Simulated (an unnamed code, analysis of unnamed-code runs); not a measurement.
# The vacancy V_O (site 2) in TiAl2O5 (Cmcm) at charge +1

Aim: the structure, spin and electronic states of V_O (site 2) in TiAl2O5 (Cmcm) with charge +1. The model is a cell of 128 host atoms with 1 O taken out.

Method: plane-wave PAW DFT, PBEsol; relaxation and single points of a defect supercell at fixed charge in a uniform background, in the unnamed code.

## Step 1: The starting structure

The cell holds 127 atoms: 16 Ti, 32 Al and 79 O. Cell: a = 14.415 Å, b = 10.030 Å, c = 9.641 Å, α = 90.0°, β = 90.0°, γ = 111.1°. It derives from TiAl2O5 (space group Cmcm). Nearest the centre at fractional (0.547, 0.688, 0.433): Al54 at 1.86 Å, Al86 at 1.86 Å, Al85 at 2.00 Å, Ti81 at 2.13 Å, O57 at 2.50 Å, O89 at 2.50 Å, O94 at 2.55 Å, O61 at 2.56 Å. The cell carries charge +1.

Screening for the image-charge correction: ε∞ = (4.04, 4.01, 4.42), ε0 = (10.47, 9.50, 23.16), from a response run on this crystal (DFPT, PBEsol) at that run's own cell.

The cell's shortest repeat is 9.6 Å.

Spin is on, and the cell's moment is fixed at 1 μB.

## Step 2: Relaxation, PBEsol

Each atom starts 0.03 Å or so off its site in a random direction. Forces are taken at the zone centre alone. The cell holds 1 electron fewer than the neutral one, with a uniform background that keeps it neutral on the whole. The electron count is odd, so at least one spin is unpaired; this run locks the moment at 1 μB.

qp1_M1.relax_smeared/input.yaml

```yaml
crystal:
  lattice:
    - [-3.60384442, 0.0, 0.0]
    - [1.80192221, -4.68023233, 0.0]
    - [0.0, 0.0, 9.64149422]
  atoms:
    - { symbol: Ti, position: [0.31511455, 0.6302291, 0.25] }
    - { symbol: Ti, position: [0.68488545, 0.3697709, 0.75] }
    - { symbol: Al, position: [0.3592375, 0.71847499, 0.94385021] }
    - { symbol: Al, position: [0.6407625, 0.28152501, 0.05614979] }
    - { symbol: Al, position: [0.3592375, 0.71847499, 0.55614979] }
    - { symbol: Al, position: [0.6407625, 0.28152501, 0.44385021] }
    - { symbol: O, position: [0.18764941, 0.37529883, 0.06674334] }
    - { symbol: O, position: [0.81235059, 0.62470117, 0.93325666] }
    - { symbol: O, position: [0.81235059, 0.62470117, 0.56674334] }
    - { symbol: O, position: [0.18764941, 0.37529883, 0.43325666] }
    - { symbol: O, position: [0.4553213, 0.91064261, 0.11760341] }
    - { symbol: O, position: [0.5446787, 0.08935739, 0.88239659] }
    - { symbol: O, position: [0.7357844, 0.47156881, 0.25] }
    - { symbol: O, position: [0.2642156, 0.52843119, 0.75] }
    - { symbol: O, position: [0.4553213, 0.91064261, 0.38239659] }
    - { symbol: O, position: [0.5446787, 0.08935739, 0.61760341] }
  supercell: [4, 2, 1]
  defects: [{ vacancy: 89 }]
total_charge: 1
basis:
  ecutwfc: 420
  xc_grid: 2
hamiltonian:
  xc: pbesol
kpoints:
  mp_grid: { grid: [1, 1, 1] }
magnetization:
  spin_polarized: true
  initial_magnetization: 1
  spin_locking: { lock_magnetization: hard }
scf:
  occupations: { method: fermi_dirac, width: 0.01 }
  max_iter: 100
output:
  forces: true
  charged_corrections: { epsilon: [4.04, 4.01, 4.42], static_epsilon: [10.47, 9.5, 23.16] }
relax:
  f_tol: 0.01
  max_steps: 80
  random_displacement: { amplitude: 0.03, seed: 7 }
checkpoint:
  write: "../qp1_M1.relax_smeared.run"
  compress: false
  write_wavefunctions: true
  write_every: 100000
```

Started as:

```
$ dft run input.yaml --threads 4 --pin off --max-ram 7536MiB --backend cpu --events-out ev --progress --plain --runs-dir out
```

Numbers of over 12 decimals in the logs are rounded to 6 here.

The log of the run:

```text
[... repeated set-up lines and file paths are left out, and long positions are rounded to six places ...]
Engine: dft, x86_64-unknown-linux-gnu
Pseudopotentials: kind: paw
Pseudopotential: Ti, paw, valence charge 12, recommended cutoff 420 eV (normal), Ti.paw
Pseudopotential: Al, paw, valence charge 3, recommended cutoff 420 eV (normal), Al.paw
Pseudopotential: O, paw, valence charge 6, recommended cutoff 420 eV (normal), O.paw
Functional definition: PBEsol
  exchange = pbesol_x
  correlation = pbesol_c
Crystal: 127 atoms, lattice volume = 1300.971 Å³
Basis set: ecut = 420 eV, 25385 PW (Γ), exchange–correlation on 200×144×144 points (8 copies of the dense FFT grid, shifted against one another)
Bands: 508, of which v1, the nominal top of the filled ones, is band 381 counted from 1 (380 counted from 0)
Symmetry: 1 space group operations
k-points: 1
Non-local potential: Ti, projectors of the file, l = 0: 3, l = 1: 2, l = 2: 3, l = 3: 1
Non-local potential: Al, projectors of the file, l = 0: 2, l = 1: 2, l = 2: 1
Non-local potential: O, projectors of the file, l = 0: 2, l = 1: 2, l = 2: 1
PAW form: soft (Blöchl's): semilocal exchange-correlation on the pseudo side does not see the compensation charge
PAW frozen core: Ti, regenerated for the run's functional, and the local potential with it (the file was generated under x = pbe(κ = 0.804, μ = 0.219515), c = pbe(β = 0.066725))
PAW frozen core: Al, regenerated for the run's functional, and the local potential with it (the file was generated under x = pbe(κ = 0.804, μ = 0.219515), c = pbe(β = 0.066725))
PAW frozen core: O, regenerated for the run's functional, and the local potential with it (the file was generated under x = pbe(κ = 0.804, μ = 0.219515), c = pbe(β = 0.066725))
PAW one-centre angular grid: Ti, 590 points (default); XC on 64 Gauss nodes
PAW one-centre angular grid: Al, 110 points (default); XC on 64 Gauss nodes
PAW one-centre angular grid: O, 110 points (default); XC on 64 Gauss nodes
Initial density: superposition of atomic densities (chi_scale 0.1, normalization cell, long waves kept (reshape's long-wave potential 0.27 eV rms))
Starting moments: Σ|m| = 1 μB on 127 of 127 sites
Initial wavefunctions: pseudopotential atomic-orbital guess
Functional: x = pbesol(κ = 0.804, μ = 0.123457), c = pbesol(β = 0.046)
SCF iter   1: F=—  HF=-100910.376214 eV  |F-HF|=—  |Δ(HF+E_count)|=         —  Δρ=4.60e-2 (↑4.60e-2 ↓4.38e-2)  dr2=1.57e2  dr2_m=4.14e-1  M=1.000 μB ∫|m|=1.055 μB  β_m=0.30  ethr=3.10e-3  ⟨swp⟩=6.0  Hψ=3954  notcnv=0  defer=206
preconditioner: auto → Resta (q_TF=auto, 2.495 Å⁻¹)  ε∞=5.4  [insulator: Δε(μ)=0.168 eV  Ē_g=12.348 eV  σ=0.010 eV  W_gap=1.00  n_scr=328 (ndim 8)  ℏωp=25.9 eV  f_vac=0.000  D(μ)=0.05/eV (n_scr^D=0)  ε∞_Penn≈5.4]
spin=Collinear: Resta preconditioning applied to the charge; magnetization (m = ρ↑ − ρ↓) channel mixes plain (no charge-response kernel on spin).
SCF iter   2: F=—  HF=-100883.309061 eV  |F-HF|=—  |Δ(HF+E_count)|=    2.71e1  Δρ=2.74e-2 (↑2.71e-2 ↓2.74e-2)  dr2=5.22e1  dr2_m=6.41e-2  M=1.000 μB ∫|m|=1.036 μB  β_m=0.45  ethr=3.10e-3  ⟨swp⟩=2.0  Hψ=1924  notcnv=0  defer=232
SCF iter   3: F=—  HF=-100871.831207 eV  |F-HF|=—  |Δ(HF+E_count)|=    1.15e1  Δρ=1.97e-2 (↑1.97e-2 ↓1.87e-2)  dr2=2.37e1  dr2_m=3.12e-2  M=1.000 μB ∫|m|=1.035 μB  β_m=0.42  ethr=3.10e-3  ⟨swp⟩=4.5  Hψ=2753  notcnv=0  defer=246
SCF iter   4: F=—  HF=-100868.807464 eV  |F-HF|=—  |Δ(HF+E_count)|=    3.02e0  Δρ=8.24e-3 (↑8.24e-3 ↓8.22e-3)  dr2=2.55e0  dr2_m=4.00e-3  M=1.000 μB ∫|m|=1.042 μB  β_m=0.54  ethr=3.10e-3  ⟨swp⟩=3.5  Hψ=2325  notcnv=0  defer=246
SCF iter   5: F=—  HF=-100868.701418 eV  |F-HF|=—  |Δ(HF+E_count)|=   1.06e-1  Δρ=4.16e-3 (↑4.16e-3 ↓4.16e-3)  dr2=1.07e0  dr2_m=4.34e-4  M=1.000 μB ∫|m|=1.039 μB  β_m=0.49  ethr=3.35e-4  ⟨swp⟩=4.5  Hψ=2138  notcnv=0  defer=247
SCF iter   6: F=—  HF=-100868.613352 eV  |F-HF|=—  |Δ(HF+E_count)|=   8.81e-2  Δρ=1.31e-3 (↑1.31e-3 ↓1.22e-3)  dr2=1.13e-1  dr2_m=3.42e-4  M=1.000 μB ∫|m|=1.052 μB  β_m=0.61  ethr=1.41e-4  ⟨swp⟩=4.0  Hψ=1213  notcnv=0  defer=247
SCF iter   7: F=—  HF=-100868.662906 eV  |F-HF|=—  |Δ(HF+E_count)|=   4.96e-2  Δρ=5.62e-4 (↑5.62e-4 ↓5.57e-4)  dr2=2.30e-2  dr2_m=2.66e-5  M=1.000 μB ∫|m|=1.039 μB  β_m=0.77  ethr=1.49e-5  ⟨swp⟩=4.0  Hψ=1591  notcnv=0  defer=247
SCF iter   8: F=—  HF=-100868.687086 eV  |F-HF|=—  |Δ(HF+E_count)|=   2.42e-2  Δρ=4.50e-4 (↑4.50e-4 ↓4.40e-4)  dr2=1.20e-2  dr2_m=3.05e-5  M=1.000 μB ∫|m|=1.037 μB  β_m=0.69  ethr=3.02e-6  ⟨swp⟩=3.0  Hψ=1424  notcnv=0  defer=247
SCF iter   9: F=—  HF=-100868.688324 eV  |F-HF|=—  |Δ(HF+E_count)|=   1.24e-3  Δρ=2.09e-4 (↑2.09e-4 ↓1.80e-4)  dr2=2.49e-3  dr2_m=2.26e-5  M=1.000 μB ∫|m|=1.037 μB  β_m=0.71  ethr=1.58e-6  ⟨swp⟩=3.5  Hψ=1506  notcnv=0  defer=247
SCF iter  10: F=—  HF=-100868.689978 eV  |F-HF|=—  |Δ(HF+E_count)|=   1.65e-3  Δρ=1.03e-4 (↑1.03e-4 ↓8.79e-5)  dr2=4.86e-4  dr2_m=7.27e-6  M=1.000 μB ∫|m|=1.037 μB  β_m=0.65  ethr=3.27e-7  ⟨swp⟩=2.0  Hψ=1474  notcnv=0  defer=247
SCF iter  11: F=—  HF=-100868.690035 eV  |F-HF|=—  |Δ(HF+E_count)|=   5.67e-5  Δρ=3.35e-5 (↑3.10e-5 ↓3.35e-5)  dr2=5.07e-5  dr2_m=1.44e-6  M=1.000 μB ∫|m|=1.037 μB  β_m=0.70  ethr=6.39e-8  ⟨swp⟩=2.0  Hψ=1537  notcnv=0  defer=247
SCF iter  12: F=—  HF=-100868.690055 eV  |F-HF|=—  |Δ(HF+E_count)|=   1.98e-5  Δρ=2.43e-5 (↑2.43e-5 ↓2.08e-5)  dr2=2.63e-5  dr2_m=2.45e-7  M=1.000 μB ∫|m|=1.037 μB  β_m=0.64  ethr=6.67e-9  ⟨swp⟩=2.0  Hψ=1530  notcnv=0  defer=247
SCF iter  13: F=-100868.690061 eV  HF=-100868.690060 eV  |F-HF|=9.77e-7  |Δ(HF+E_count)|=   5.13e-6  Δρ=6.46e-6 (↑6.46e-6 ↓6.13e-6)  dr2=2.24e-6  dr2_m=9.74e-9  M=1.000 μB ∫|m|=1.037 μB  ethr=3.29e-10  ⟨swp⟩=2.0  Hψ=3142  notcnv=0
SCF 1 converged in 13 iterations: F = -100868.690061 eV  dr2 = 2.24e-6
  greatest PAW one-centre occupation: 0.999 electrons in one spin orbital (limit 2), on the Ti atom at site 65 (counted from 0), in its partial waves of l = 0
relax step   1: F+E_penalty+E_count = -100868.69006086 eV  Δ(F+E_penalty+E_count) = +0.000e0 eV  max|allowed force component| = 2.664e0 eV/Å  Δτ_max = 0.0000 Å  (13 SCF iters, dr2 threshold 2.50e-6 eV, accepted)
[... the SCF cycles and remarks between the steps are left out from here to the last step ...]
relax step   2: F+E_penalty+E_count = -100870.03465136 eV  Δ(F+E_penalty+E_count) = -1.345e0 eV  max|allowed force component| = 1.348e0 eV/Å  Δτ_max = 0.0823 Å  (6 SCF iters, dr2 threshold 1.00e-4 eV, accepted)
relax step   3: F+E_penalty+E_count = -100870.66929533 eV  Δ(F+E_penalty+E_count) = -6.346e-1 eV  max|allowed force component| = 2.989e-1 eV/Å  Δτ_max = 0.1081 Å  (8 SCF iters, dr2 threshold 1.00e-4 eV, accepted)
relax step   4: F+E_penalty+E_count = -100870.69338976 eV  Δ(F+E_penalty+E_count) = -2.409e-2 eV  max|allowed force component| = 1.220e-1 eV/Å  Δτ_max = 0.0278 Å  (7 SCF iters, dr2 threshold 5.58e-6 eV, accepted)
relax step   5: F+E_penalty+E_count = -100870.69699881 eV  Δ(F+E_penalty+E_count) = -3.609e-3 eV  max|allowed force component| = 2.382e-2 eV/Å  Δτ_max = 0.0115 Å  (7 SCF iters, dr2 threshold 9.31e-7 eV, accepted)
SCF iter   1: F=—  HF=-100870.696154 eV  |F-HF|=—  |Δ(HF+E_count)|=         —  Δρ=7.77e-5 (↑7.77e-5 ↓7.63e-5)  dr2=2.23e-4  dr2_m=2.14e-6  M=1.000 μB ∫|m|=1.067 μB  β_m=0.30  ethr=3.81e-7  ⟨swp⟩=4.0  Hψ=2313  notcnv=0  defer=227
SCF iter   2: F=—  HF=-100870.696149 eV  |F-HF|=—  |Δ(HF+E_count)|=   4.65e-6  Δρ=5.46e-5 (↑5.46e-5 ↓5.34e-5)  dr2=1.08e-4  dr2_m=1.21e-6  M=1.000 μB ∫|m|=1.067 μB  β_m=0.61  ethr=2.93e-8  ⟨swp⟩=1.5  Hψ=1171  notcnv=0  defer=227
SCF iter   3: F=—  HF=-100870.696110 eV  |F-HF|=—  |Δ(HF+E_count)|=   3.89e-5  Δρ=2.15e-5 (↑2.15e-5 ↓2.04e-5)  dr2=2.49e-5  dr2_m=9.75e-8  M=1.000 μB ∫|m|=1.067 μB  β_m=0.54  ethr=1.42e-8  ⟨swp⟩=2.0  Hψ=1511  notcnv=0  defer=227
SCF iter   4: F=—  HF=-100870.697225 eV  |F-HF|=—  |Δ(HF+E_count)|=   1.11e-3  Δρ=5.55e-6 (↑5.55e-6 ↓5.45e-6)  dr2=1.62e-6  dr2_m=5.83e-9  M=1.000 μB ∫|m|=1.067 μB  β_m=0.58  ethr=3.28e-9  ⟨swp⟩=2.0  Hψ=1511  notcnv=0  defer=227
SCF iter   5: F=—  HF=-100870.697225 eV  |F-HF|=—  |Δ(HF+E_count)|=   1.02e-7  Δρ=2.65e-6 (↑2.65e-6 ↓2.64e-6)  dr2=3.52e-7  dr2_m=3.03e-9  M=1.000 μB ∫|m|=1.067 μB  β_m=0.63  ethr=2.13e-10  ⟨swp⟩=2.0  Hψ=1509  notcnv=0  defer=227
iter 6 did not close the SCF: its close was put off for a magnetic moment that had not settled (scf_convergence_deferred on its scf_iter line)
SCF iter   6: F=-100870.697225 eV  HF=-100870.697225 eV  |F-HF|=1.29e-8  |Δ(HF+E_count)|=   1.84e-8  Δρ=1.04e-6 (↑1.04e-6 ↓1.02e-6)  dr2=5.58e-8  dr2_m=9.75e-10  M=1.000 μB ∫|m|=1.067 μB  β_m=0.65  ethr=1.31e-11  ⟨swp⟩=3.5  Hψ=2542  notcnv=0
SCF iter   7: F=-100870.697225 eV  HF=-100870.697225 eV  |F-HF|=8.96e-9  |Δ(HF+E_count)|=   1.20e-8  Δρ=6.11e-7 (↑6.11e-7 ↓5.75e-7)  dr2=1.99e-8  dr2_m=2.50e-10  M=1.000 μB ∫|m|=1.067 μB  ethr=7.34e-12  ⟨swp⟩=1.0  Hψ=2548  notcnv=0
SCF 6 converged in 7 iterations: F = -100870.697225 eV  dr2 = 1.99e-8
relax step   6: F+E_penalty+E_count = -100870.69722495 eV  Δ(F+E_penalty+E_count) = -2.261e-4 eV  max|allowed force component| = 7.396e-3 eV/Å  Δτ_max = 0.0030 Å  (7 SCF iters, accepted)
NSCF: frozen V_eff on 1 k-points
the band table was solved once a step of the walk had ended and its energy, with any forces and stress, was formed, with the checks that follow a solve (4193 applications of the Hamiltonian). They found nothing against the state; [...]
SCF converged after 7 iterations
Stability checked in part: among states of this total moment the steps that led to this state did not find it unstable. No probe was made; neither looks for a lower state of another moment (fixed_total_moment; see scf.lower_state_search)
Magnetization: 1.0000 μB (381.0000 up, 380.0000 down)
Absolute magnetization: 1.0698 μB (∫|ρ↑−ρ↓|, with the PAW one-centre terms)
Spin contamination: 0.0023 ħ² per cell (⟨S²⟩ above its minimum at these occupations)
Per-site moments (μB) at R_I (Å): [(0.00112669, 0.754906), (0.00018827, 0.752530), (2.977991872702938e-5, 0.756664), [... 124 left out ...]
Free energy (F): -100870.697225 eV
Harris-Foulkes:  -100870.697225 eV  (|F-HF|=8.96e-9)
Internal energy: -100870.697225 eV  (E = F + TS)
E sigma→0 (E₀):  -100870.697225 eV
Fermi energy:    9.558174 (↑ 9.558787, ↓ 8.290989) eV
--- Per-component energies (eV) ---
  E_band       = -3758.363965
  E_kinetic    = 19188.136846
  E_local      = -49305.533583  (includes V_loc(G=0)·N_el)
  E_nonlocal   = 4171.083970
  E_hartree    = 19101.823770
  E_xc         = -8648.940074
  E_vxc        = -10378.459271  (∫ρ·V_xc dr)
  E_paw        = -42937.386217  (= ΣΔE_a)
  E_vpaw       = -5637.437934  (= ΣTr[D̂ρ^β])
  E_aug_tail   = 0.198106  (compensation charges beyond the density's cutoff)
  E_ewald      = -42445.710386
  E_core_change = 5.630343  (= ΣΔE_core)
  E_smearing   = -0.000000  (= −TS)
  E_closure    = -0.000000  (closes the sum)
  E_deformation_potential = 16.959090  (in the stress; not in F)
  Σ components = -100870.697225   (vs F -100870.697225, Δ=0.00e0)
--- Forces (eV/Å), atoms counted from 1 ---
  atom   1  Ti     0.00166806     0.00020053     0.00059613
  atom   2  Ti     0.00036801     0.00012416    -0.00071349
  [... 51 atoms left out ...]
  atom  54  Al    -0.00137622    -0.00156398     0.00339099
  [... 2 atoms left out ...]
  atom  57  O     -0.00050194    -0.00222892    -0.00253854
  [... 3 atoms left out ...]
  atom  61  O     -0.00552668     0.00161149     0.00307575
  [... 2 atoms left out ...]
  atom  64  O      0.00002747    -0.00006197    -0.00188963
  [... 16 atoms left out ...]
  atom  81  Ti    -0.00348662    -0.00359412    -0.00552396
  [... 3 atoms left out ...]
  atom  85  Al    -0.00137352    -0.00438850     0.00187242
  atom  86  Al    -0.00739607     0.00229340     0.00144469
  [... 2 atoms left out ...]
  atom  89  O      0.00351587     0.00240693    -0.00164369
  [... 2 atoms left out ...]
  atom  92  O      0.00637293     0.00176522     0.00085129
  [... 1 atom left out ...]
  atom  94  O      0.00297775     0.00011830    -0.00103571
  [... 33 atoms left out ...]
  max |Σ_I F_I| component: 6.48e-5 eV/Å
--- Charged-cell corrections in eV (Makov–Payne, q = +1.000 e, ε = [10.470, 9.500, 23.160]) ---
  F (periodic)     = -100870.697225  (uncorrected; the corrections below are reported, never added to it)
  E_corr1          = +0.119534  (monopole, q²α_M/2ε̄L, of the cell on which ε is isotropic)
  F Makov-Payne    = -100870.577691  (F + E_corr1; no measured alignment; for a localised charge, not one spread in a band: unchecked)
  no potential alignment in this run, which stands beside a crystal: run the host's input off dft write-host-input, and read the two finished runs by dft place-levels (neither reads a slab, a wire or a sheet, whose cell leaves a vacuum)
--- Band table (eV) ---
  k-point 0 ↑: bands = ["-49.2662", "-49.2585", "-49.2294", "-49.2170", [... 500 left out ...] "17.3862", "17.3960", "17.4958", "17.5541"]
  k-point 0 ↓: bands = ["-49.2334", "-49.2232", "-49.2129", "-49.1948", [... 500 left out ...] "17.3989", "17.4096", "17.5544", "17.5869"]
--- Relaxed structure (6 steps of the walk, 6 accepted, 0 SCFs on fresh bases) ---
  F+E_penalty+E_count = -100870.69722495 eV   max|allowed force component| = 7.396e-3 eV/Å
  atoms:
    - { symbol: Ti, position: [0.078730, 0.315263, 0.250188] }
    - { symbol: Ti, position: [0.170765, 0.184160, 0.749597] }
    [... 51 atoms left out ...]
    - { symbol: Al, position: [0.400687, 0.635810, 0.442618] }
    [... 2 atoms left out ...]
    - { symbol: O, position: [0.456845, 0.803080, 0.557374] }
    [... 3 atoms left out ...]
    - { symbol: O, position: [0.436110, 0.730920, 0.261616] }
    [... 2 atoms left out ...]
    - { symbol: O, position: [0.389233, 0.543042, 0.615138] }
    [... 16 atoms left out ...]
    - { symbol: Ti, position: [0.579476, 0.818474, 0.245747] }
    [... 3 atoms left out ...]
    - { symbol: Al, position: [0.592654, 0.871649, 0.568186] }
    - { symbol: Al, position: [0.667436, 0.637615, 0.442502] }
    [... 2 atoms left out ...]
    - { symbol: O, position: [0.695038, 0.804835, 0.557691] }
    [... 2 atoms left out ...]
    - { symbol: O, position: [0.679816, 0.732428, 0.261077] }
    [... 1 atom left out ...]
    - { symbol: O, position: [0.611967, 0.949090, 0.387470] }
    [... 33 atoms left out ...]
```

Wall time 4.6 min (4 threads of Intel Xeon Platinum 8259CL at 2.50GHz (Skylake/Cascade Lake), shared host); peak memory 4.1 GiB.

Relaxation path:

```csv
step,energy less that of the first step (eV),largest force component (eV/Å)
1,0.0000,2.6638
2,-1.3446,1.3483
3,-1.9792,0.2989
4,-2.0033,0.1220
5,-2.0069,0.0238
6,-2.0072,0.0074
```

The atoms that moved most (Å, from the sites as typed, ahead of the random displacement):

```csv
atom,dx,dy,dz,length
Al85,0.003,-0.116,0.116,0.164
O57,-0.088,0.087,-0.091,0.154
O89,0.088,0.071,-0.088,0.143
O61,-0.049,0.046,0.112,0.130
Al54,0.118,0.047,-0.012,0.128
Al86,-0.116,0.030,-0.013,0.121
O92,0.047,0.032,0.106,0.121
Ti66,-0.001,-0.075,0.027,0.079
```

The largest force component ends at 0.0074 eV/Å, within the tolerance of 0.01 eV/Å. The energy fell by 2.01 eV, counted from the randomly displaced start.

Neighbours of the ideal centre at the end:

```csv
atom,distance (Å)
Al86,1.976
Al54,1.983
Al85,2.158
Ti81,2.184
O57,2.353
O89,2.362
O61,2.445
O92,2.451
O94,2.487
```

[end of part 1 of 2]

[Logs are printed without paths, hosts, clocks, repeated set-up lines and the standing remarks that a program may print on its own settings, such as how far it seeks lower states.]

[Hosts, paths, dates, database ids (printed as entryN), source tags and the programs' standing remarks are cut or masked in the printed files.]

[A defect's name tells the site on which it was built; relaxed atoms can leave that site.]

[For some hosts the program warned that the k-mesh of the response run may be too coarse for force constants and the static dielectric constant; such warnings are not shown here.]
